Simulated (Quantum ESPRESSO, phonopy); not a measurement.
# InP: free energy at 0 K against volume, fitted and tested on a withheld row

The database entry behind the starting cell differs from later determinations by our own check (0.1 to 0.3 % short, probably kX units), so it need not match the best structure at ambient conditions.

System: InP, 1 In and 1 P in the cell, space group F-43m. From the study “Grüneisen parameters and expansion of InP (F-43m)”.

Method: DFT LDA, scalar-relativistic, plane waves, GBRV ultrasoft pseudopotentials (Quantum ESPRESSO 7.5). Settings shared by all rows: cutoff 40 Ry. The q-mesh is coarse, and the expansion can converge slowly with it. The printed pressures lie 0.62 GPa below −dE/dV of the same runs on average, in a series that spans 5.6 GPa: energy and stress disagree, as they do when the basis is incomplete, so the pressures are not converged.

The table, with one value held back:

```tsv
volume (Å³/atom)	free energy at 0 K (meV/atom)
23.744	10.50
24.111	4.23
24.479	0.67
24.846	-0.28
25.213	1.11
25.702	?
```

What free energy at 0 K should the row at volume = 25.702 Å³/atom hold? Fit a suitable law to the other rows.

**Law.** Energy against volume follows the Birch–Murnaghan form, which is a polynomial in the Eulerian strain: second order (which fixes B′ at 4), a parabola in t = (V/24.846)^(−2/3) − 1. In symbols, E = c0 + c1 t + c2 t², with free energy at 0 K in meV/atom.

**Fit.** Least squares on 5 rows gives c0 = -0.28795, c1 = -24.7319 and c2 = 12249.4.

```tsv
volume (Å³/atom)	t	computed	fit	computed − fit
23.744	0.030707	10.50	10.503	-0.003
24.111	0.020221	4.23	4.220	0.010
24.479	0.0099702	0.67	0.683	-0.013
24.846	0	-0.28	-0.288	0.008
25.213	-0.0097277	1.11	1.112	-0.002
```

The slope vanishes at t = 0.00101, so the minimum lies at V = 24.846 × (1 + t)^(−3/2) = 24.81 Å³/atom. There B = V d²E/dV² = (4/9)(1 + t)² (d²E/dt²) / V = 70.5 GPa.

**Prediction.** At volume = 25.702 Å³/atom, t = -0.022328, so the law predicts 6.371 meV/atom. The computed value is 6.32 meV/atom, 0.051 below the prediction. The row lies beyond the fitted rows, so this is an extrapolation. The miss is 6.3 times the rms residual of the fit, 0.008.

Measured cost of this study's runs, whether or not they are used above (LDA, InP, cutoff 40 Ry), on shared hosts:

| program | run | atoms | k-mesh | supercell | hardware | runs | wall time |
| --- | --- | --- | --- | --- | --- | --- | --- |
| Quantum ESPRESSO's pw.x | SCF | 2 | 6×6×6 | – | 8 MPI ranks of Arm Neoverse V1 | 1 | 1.9 s |
| Quantum ESPRESSO's pw.x | cell relaxation | 2 | 10×10×10 | – | 8 MPI ranks of Arm Neoverse V1 | 1 | 13 s |
| Quantum ESPRESSO's pw.x | SCF | 2 | 10×10×10 | – | 8 MPI ranks of Arm Neoverse V1 | 6 | 3.4 to 3.7 s each |
| Quantum ESPRESSO's ph.x | phonons by linear response | 2 | 10×10×10 | – | 8 MPI ranks of Arm Neoverse V1 | 6 | 49 to 52 s each |
| Quantum ESPRESSO's pw.x | SCF | 16 in the unit cell | 3×3×3 | 2×2×2 | 4 MPI ranks of Arm Neoverse V1 | 4 | 2.5 to 2.7 min each |
| Quantum ESPRESSO's pw.x | SCF | 16 in the unit cell | 4×4×4 | 2×2×2 | 4 MPI ranks of Arm Neoverse V1 | 3 | 5 to 5.8 min each |

Each time is that of one step. Some steps read the files of earlier runs, which need not all be listed here.

[Logs are printed without paths, hosts, clocks, repeated set-up lines and the standing remarks that a program may print on its own settings, such as how far it seeks lower states.]

[Hosts, paths, dates, database ids (printed as entryN), source tags and the programs' standing remarks are cut or masked in the printed files.]

[A step with changed settings may run another functional than the one named; its input shows which.]
